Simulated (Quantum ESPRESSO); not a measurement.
# VClO: parallel and opposed starts, part 2 of 3

Wanted: the moments of VClO and the energy of each order that was tried.

Quantum ESPRESSO 7.5; PBE with U = 3.2 eV on V d (ortho-atomic projectors); plane waves with GBRV 1.5 PBE potentials, no spin-orbit coupling.

So far, absolute magnetization (μB): step 2 (run 1, typed as ferro ++) 4.19.

### 3. Run 2, typed as antiferro +−

File pw.in:

```
&CONTROL
  calculation = 'scf'
  prefix = 'pwscf'
  outdir = './tmp'
  pseudo_dir = './pseudo'
  disk_io = 'nowf'
/
&SYSTEM
  ibrav = 0
  celldm(1) = 8
  nat = 6
  ntyp = 4
  ecutwfc = 40
  ecutrho = 280
  nbnd = 36
  occupations = 'smearing'
  smearing = 'fd'
  degauss = 0.00367493
  nspin = 2
  starting_magnetization(1) = 0.1538
  starting_magnetization(2) = -0.1538
  starting_magnetization(3) = 0
  starting_magnetization(4) = 0
/
&ELECTRONS
  conv_thr = 1.2d-08
  electron_maxstep = 150
  mixing_beta = 0.3
/
ATOMIC_SPECIES
V1     50.9415 v_pbe_v1.4.uspp.F.UPF
V2     50.9415 v_pbe_v1.4.uspp.F.UPF
Cl     35.4500 cl_pbe_v1.4.uspp.F.UPF
O      15.9990 o_pbe_v1.2.uspp.F.UPF
CELL_PARAMETERS alat
   0.7795120264081    0.0000000000000    0.0000000000000
   0.0000000000000    0.8928955938857    0.0000000000000
   0.0000000000000    0.0000000000000    1.8684667057237
ATOMIC_POSITIONS crystal
V1      0.0000000000    0.5000000000    0.1148000000
V2      0.5000000000    0.0000000000    0.8852000000
Cl      0.5000000000    0.5000000000    0.3279000000
Cl      0.0000000000    0.0000000000    0.6721000000
O       0.5000000000    0.5000000000    0.9542000000
O       0.0000000000    0.0000000000    0.0458000000
K_POINTS automatic
8 6 4 0 0 0
HUBBARD {ortho-atomic}
U V1-3d 3.2000
U V2-3d 3.2000
```

The run is started by

```sh
$ OMP_NUM_THREADS=1 mpirun -n 4 pw.x -nk 4 -in pw.in > pw.out
```

The program printed:

```text
[banner, memory and clock lines left out]
Program PWSCF v.7.5 starts

     Message from routine setup:
     using ibrav=0 with symmetry is DISCOURAGED, use correct ibrav instead

     bravais-lattice index     =            0
     lattice parameter (alat)  =       8.0000  a.u.
     unit-cell volume          =     665.8537 (a.u.)^3
     number of atoms/cell      =            6
     number of atomic types    =            4
     number of electrons       =        52.00
     number of Kohn-Sham states=           36
     kinetic-energy cutoff     =      40.0000  Ry
     charge density cutoff     =     280.0000  Ry
     scf convergence threshold =      1.2E-08
     mixing beta               =       0.3000
     number of iterations used =            8  plain     mixing
     Exchange-correlation= SLA  PW   PBE  PBE
                           (   1   4   3   4   0   0   0)
     Hubbard projectors: ortho-atomic
     Hubbard parameters of DFT+U (Dudarev formulation) in eV:
     U(V1-3d) =  3.2000
     U(V2-3d) =  3.2000

     Internal variables: lda_plus_u =T, lda_plus_u_kind = 0

     Internal variables: orbital_resolved =F, hub_pot_fix =F, apply_U = F

     celldm(1)=   8.000000  celldm(2)=   0.000000  celldm(3)=   0.000000
     celldm(4)=   0.000000  celldm(5)=   0.000000  celldm(6)=   0.000000

     crystal axes: (cart. coord. in units of alat)
               a(1) = (   0.779512   0.000000   0.000000 )
               a(2) = (   0.000000   0.892896   0.000000 )
               a(3) = (   0.000000   0.000000   1.868467 )

     reciprocal axes: (cart. coord. in units 2 pi/alat)
               b(1) = (  1.282854  0.000000  0.000000 )
               b(2) = (  0.000000  1.119952  0.000000 )
               b(3) = (  0.000000  0.000000  0.535198 )

     PseudoPot. # 1 for V  read from file:
     v_pbe_v1.4.uspp.F.UPF
     Pseudo is Ultrasoft + core correction, Zval = 13.0

     PseudoPot. # 2 for V  read from file:
     v_pbe_v1.4.uspp.F.UPF
     Pseudo is Ultrasoft + core correction, Zval = 13.0

     PseudoPot. # 3 for Cl read from file:
     cl_pbe_v1.4.uspp.F.UPF
     Pseudo is Ultrasoft + core correction, Zval =  7.0

     PseudoPot. # 4 for O  read from file:
     o_pbe_v1.2.uspp.F.UPF
     Pseudo is Ultrasoft + core correction, Zval =  6.0

     atomic species   valence    mass     pseudopotential
     V1               13.00    50.94150     V ( 1.00)
     V2               13.00    50.94150     V ( 1.00)
     Cl                7.00    35.45000     Cl( 1.00)
     O                 6.00    15.99900     O ( 1.00)

     Starting magnetic structure
     atomic species   magnetization
     V1              0.154
     V2             -0.154
     Cl              0.000
     O               0.000

      4 Sym. Ops. (no inversion) found

   Cartesian axes

     site n.     atom                  positions (alat units)
         1        V1     tau(   1) = (   0.0000000   0.4464478   0.2145000  )
         2        V2     tau(   2) = (   0.3897560   0.0000000   1.6539667  )
         3        Cl     tau(   3) = (   0.3897560   0.4464478   0.6126702  )
         4        Cl     tau(   4) = (   0.0000000   0.0000000   1.2557965  )
         5        O      tau(   5) = (   0.3897560   0.4464478   1.7828909  )
         6        O      tau(   6) = (   0.0000000   0.0000000   0.0855758  )

     number of k points=    60  Fermi-Dirac smearing, width (Ry)=  0.0037
                       cart. coord. in units 2pi/alat
        k(    1) = (   0.0000000   0.0000000   0.0000000), wk =   0.0052083
        k(    2) = (   0.0000000   0.0000000   0.1337995), wk =   0.0104167
        k(    3) = (   0.0000000   0.0000000  -0.2675991), wk =   0.0052083
        k(    4) = (   0.0000000   0.1866586   0.0000000), wk =   0.0104167
        k(    5) = (   0.0000000   0.1866586   0.1337995), wk =   0.0208333
        [... 55 further k-points ...]

     Dense  grid:    52689 G-vectors     FFT dimensions: (  36,  40,  80)

     Smooth grid:    22757 G-vectors     FFT dimensions: (  25,  30,  64)

     Check: negative core charge=   -0.000002
     Generating pointlists ...
     new r_m :   0.1917 (alat units)  1.5335 (a.u.) for type    1
     new r_m :   0.1917 (alat units)  1.5335 (a.u.) for type    2
     new r_m :   0.2298 (alat units)  1.8387 (a.u.) for type    3
     new r_m :   0.1917 (alat units)  1.5335 (a.u.) for type    4

     Initial potential from superposition of free atoms

     starting charge      51.9975, renormalised to      52.0000

     negative rho (up, down):  1.558E-02 1.558E-02

     STARTING HUBBARD OCCUPATIONS:

     =================== HUBBARD OCCUPATIONS ===================
     ------------------------ ATOM    1 ------------------------
     Tr[ns(  1)] (up, down, total) =   3.00000  0.00000  3.00000
     Atomic magnetic moment for atom   1 =   3.00000
     [... lines left out ...]
     ------------------------ ATOM    2 ------------------------
     Tr[ns(  2)] (up, down, total) =   0.00000  3.00000  3.00000
     Atomic magnetic moment for atom   2 =  -3.00000
     [... lines left out ...]
     Number of occupied Hubbard levels =    6.0000

     Atomic wfc used for Hubbard projectors are orthogonalized

     Starting wfcs are   36 randomized atomic wfcs

     Self-consistent Calculation

     iteration #  1     ecut=    40.00 Ry     beta= 0.30
     Davidson diagonalization with overlap
     ethr =  1.00E-02,  avg # of iterations =  5.1

     =================== HUBBARD OCCUPATIONS ===================
     ------------------------ ATOM    1 ------------------------
     Tr[ns(  1)] (up, down, total) =   2.59555  0.43944  3.03499
     Atomic magnetic moment for atom   1 =   2.15612
     [... lines left out ...]
     ------------------------ ATOM    2 ------------------------
     Tr[ns(  2)] (up, down, total) =   0.43944  2.59588  3.03532
     Atomic magnetic moment for atom   2 =  -2.15644
     [... lines left out ...]
     Number of occupied Hubbard levels =    6.0703

     negative rho (up, down):  1.582E-02 1.582E-02

     total energy              =    -421.18737870 Ry
     estimated scf accuracy    <       1.22173236 Ry

     total magnetization       =    -0.00 Bohr mag/cell
     absolute magnetization    =     4.54 Bohr mag/cell

     iteration #  2     ecut=    40.00 Ry     beta= 0.30
     Davidson diagonalization with overlap
     ethr =  2.35E-03,  avg # of iterations =  2.0

     negative rho (up, down):  1.592E-02 1.592E-02

     total energy              =    -421.47606051 Ry
     estimated scf accuracy    <       0.11557434 Ry

     total magnetization       =     0.00 Bohr mag/cell
     absolute magnetization    =     4.41 Bohr mag/cell

     [... further iterations left out ...]

     iteration # 13     ecut=    40.00 Ry     beta= 0.30
     Davidson diagonalization with overlap
     ethr =  4.12E-10,  avg # of iterations =  2.0

     negative rho (up, down):  1.618E-02 1.618E-02

     total energy              =    -421.54209770 Ry
     estimated scf accuracy    <       0.00000003 Ry

     total magnetization       =     0.00 Bohr mag/cell
     absolute magnetization    =     4.15 Bohr mag/cell

     iteration # 14     ecut=    40.00 Ry     beta= 0.30
     Davidson diagonalization with overlap
     ethr =  5.46E-11,  avg # of iterations =  2.2

     negative rho (up, down):  1.618E-02 1.618E-02

     Magnetic moment per site  (integrated on atomic sphere of radius R)
     atom   1 (R=0.192)  charge=  9.7234  magn=  1.5166
     atom   2 (R=0.192)  charge=  9.7234  magn= -1.5166
     atom   3 (R=0.230)  charge=  5.1735  magn= -0.0112
     atom   4 (R=0.230)  charge=  5.1735  magn=  0.0112
     atom   5 (R=0.192)  charge=  5.4998  magn=  0.0073
     atom   6 (R=0.192)  charge=  5.4998  magn= -0.0073

     End of self-consistent calculation

     =================== HUBBARD OCCUPATIONS ===================
     ------------------------ ATOM    1 ------------------------
     Tr[ns(  1)] (up, down, total) =   2.64390  0.67168  3.31558
     Atomic magnetic moment for atom   1 =   1.97222
     [... lines left out ...]
     ------------------------ ATOM    2 ------------------------
     Tr[ns(  2)] (up, down, total) =   0.67168  2.64390  3.31558
     Atomic magnetic moment for atom   2 =  -1.97222
     [... lines left out ...]
     Number of occupied Hubbard levels =    6.6312

     Number of k-points >= 100: set verbosity='high' to print the bands.

     the Fermi energy is     7.2286 ev

!    total energy              =    -421.54209775 Ry
     estimated scf accuracy    <          8.3E-09 Ry
     smearing contrib. (-TS)   =      -0.00000000 Ry
     internal energy E=F+TS    =    -421.54209775 Ry

     The total energy is F=E-TS. E is the sum of the following terms:
     one-electron contribution =    -379.17125202 Ry
     hartree contribution      =     207.95470873 Ry
     xc contribution           =     -73.01603829 Ry
     ewald contribution        =    -177.56304860 Ry
     Hubbard energy            =       0.25353244 Ry

     total magnetization       =     0.00 Bohr mag/cell
     absolute magnetization    =     4.15 Bohr mag/cell

     convergence has been achieved in  14 iterations
```

Run time: 45 s. Hardware: 4 MPI ranks of Intel Xeon 6975P-C (Granite Rapids), shared host; peak memory 0.81 GiB; 3 min of CPU time.

Spin moment in the atom's sphere by atom:

```tsv
atom	spin moment in the atom's sphere (μB)
V1	1.52
V2	-1.52
Cl3	-0.01
Cl4	0.01
O5	0.01
O6	-0.01
```

This step gave:

```yaml
smearing_term_ts: 2.79e-8 eV
magnetization: 0 μB
absolute_magnetization: 4.151 μB
final_state: antiferromagnetic
```

### 4. Run 3 (antiferro q=(0,1/2,0) +−+−)

This order needs a doubled cell of 12 atoms. The wavevector q is in fractions of the reciprocal vectors of the crystal's primitive cell, as the cells of these inputs are built from it; moments change sign between cells as cos(2π q·R).

File pw.in:

```
&CONTROL
  calculation = 'scf'
  prefix = 'pwscf'
  outdir = './tmp'
  pseudo_dir = './pseudo'
  disk_io = 'nowf'
/
&SYSTEM
  ibrav = 0
  celldm(1) = 8
  nat = 12
  ntyp = 4
  ecutwfc = 40
  ecutrho = 280
  nbnd = 68
  occupations = 'smearing'
  smearing = 'fd'
  degauss = 0.00367493
  nspin = 2
  starting_magnetization(1) = 0.1538
  starting_magnetization(2) = -0.1538
  starting_magnetization(3) = 0
  starting_magnetization(4) = 0
/
&ELECTRONS
  conv_thr = 2.4d-08
  electron_maxstep = 150
  mixing_beta = 0.3
/
ATOMIC_SPECIES
V1     50.9415 v_pbe_v1.4.uspp.F.UPF
V2     50.9415 v_pbe_v1.4.uspp.F.UPF
Cl     35.4500 cl_pbe_v1.4.uspp.F.UPF
O      15.9990 o_pbe_v1.2.uspp.F.UPF
CELL_PARAMETERS alat
   0.7795120264081    0.0000000000000    0.0000000000000
   0.0000000000000    1.7857911877714    0.0000000000000
   0.0000000000000    0.0000000000000    1.8684667057237
ATOMIC_POSITIONS crystal
V1      0.0000000000    0.2500000000    0.1148000000
V2      0.0000000000    0.7500000000    0.1148000000
V1      0.5000000000    0.0000000000    0.8852000000
V2      0.5000000000    0.5000000000    0.8852000000
Cl      0.5000000000    0.2500000000    0.3279000000
Cl      0.5000000000    0.7500000000    0.3279000000
Cl      0.0000000000    0.0000000000    0.6721000000
Cl      0.0000000000    0.5000000000    0.6721000000
O       0.5000000000    0.2500000000    0.9542000000
O       0.5000000000    0.7500000000    0.9542000000
O       0.0000000000    0.0000000000    0.0458000000
O       0.0000000000    0.5000000000    0.0458000000
K_POINTS automatic
8 3 4 0 0 0
HUBBARD {ortho-atomic}
U V1-3d 3.2000
U V2-3d 3.2000
```

The program printed:

```text
     [... lines left out ...]
Program PWSCF v.7.5 starts
     [... lines left out ...]
     number of atoms/cell      =           12
     [... lines left out ...]
     number of electrons       =       104.00
     number of Kohn-Sham states=           68
     kinetic-energy cutoff     =      40.0000  Ry
     charge density cutoff     =     280.0000  Ry
     scf convergence threshold =      2.4E-08
     [... lines left out ...]
      4 Sym. Ops., with inversion, found ( 2 have fractional translation)
     [... lines left out ...]
     number of k points=    35  Fermi-Dirac smearing, width (Ry)=  0.0037
     [... lines left out ...]
     iteration # 18     ecut=    40.00 Ry     beta= 0.30
     [... lines left out ...]
     Magnetic moment per site  (integrated on atomic sphere of radius R)
     atom   1 (R=0.192)  charge=  9.7243  magn=  1.5310
     atom   2 (R=0.192)  charge=  9.7243  magn= -1.5310
     atom   3 (R=0.192)  charge=  9.7243  magn=  1.5310
     atom   4 (R=0.192)  charge=  9.7243  magn= -1.5310
     atom   5 (R=0.230)  charge=  5.1736  magn= -0.0122
     atom   6 (R=0.230)  charge=  5.1736  magn=  0.0122
     atom   7 (R=0.230)  charge=  5.1736  magn= -0.0122
     atom   8 (R=0.230)  charge=  5.1736  magn=  0.0122
     atom   9 (R=0.192)  charge=  5.4982  magn= -0.0071
     atom  10 (R=0.192)  charge=  5.4982  magn=  0.0071
     atom  11 (R=0.192)  charge=  5.4982  magn= -0.0071
     atom  12 (R=0.192)  charge=  5.4982  magn=  0.0071
     [... lines left out ...]
     Tr[ns(  1)] (up, down, total) =   2.65488  0.66458  3.31946
     [... lines left out ...]
     Tr[ns(  2)] (up, down, total) =   0.66458  2.65488  3.31947
     [... lines left out ...]
     Tr[ns(  3)] (up, down, total) =   2.65488  0.66458  3.31946
     [... lines left out ...]
     Tr[ns(  4)] (up, down, total) =   0.66458  2.65488  3.31947
     [... lines left out ...]
     the Fermi energy is     7.1805 ev
!    total energy              =    -843.08937521 Ry
     estimated scf accuracy    <       0.00000002 Ry
     smearing contrib. (-TS)   =      -0.00000000 Ry
     [... lines left out ...]
     total magnetization       =    -0.00 Bohr mag/cell
     absolute magnetization    =     8.32 Bohr mag/cell
     convergence has been achieved in  18 iterations
```

It took 2.8 min on 4 MPI ranks; peak memory 1.4 GiB; 11 min of CPU time.

Spin moment in the atom's sphere by atom:

```tsv
atom	spin moment in the atom's sphere (μB)
V1	1.53
V2	-1.53
V3	1.53
V4	-1.53
Cl5	-0.01
Cl6	0.01
Cl7	-0.01
Cl8	0.01
O9	-0.01
O10	0.01
O11	-0.01
O12	0.01
```

Numbers from this step:

| Property | Result |
| --- | --- |
| smearing term TS | 2.28e-9 eV |
| magnetization | 0 μB |
| absolute magnetization | 8.323 μB |
| final state | antiferromagnetic |

(Continued in part 3 of 3.)

[Logs and program files are shortened in this print: banners, set-up blocks, solver, clock and traceback lines can be left out without a mark of their own.]

[Logs are printed without paths, hosts, clocks, repeated set-up lines and the standing remarks that a program may print on its own settings, such as how far it seeks lower states.]

[Hosts, paths, dates, database ids (printed as entryN), source tags and the programs' standing remarks are cut or masked in the printed files.]

[Where a cell is said to come from a database of computed structures, the database is the Materials Project.]
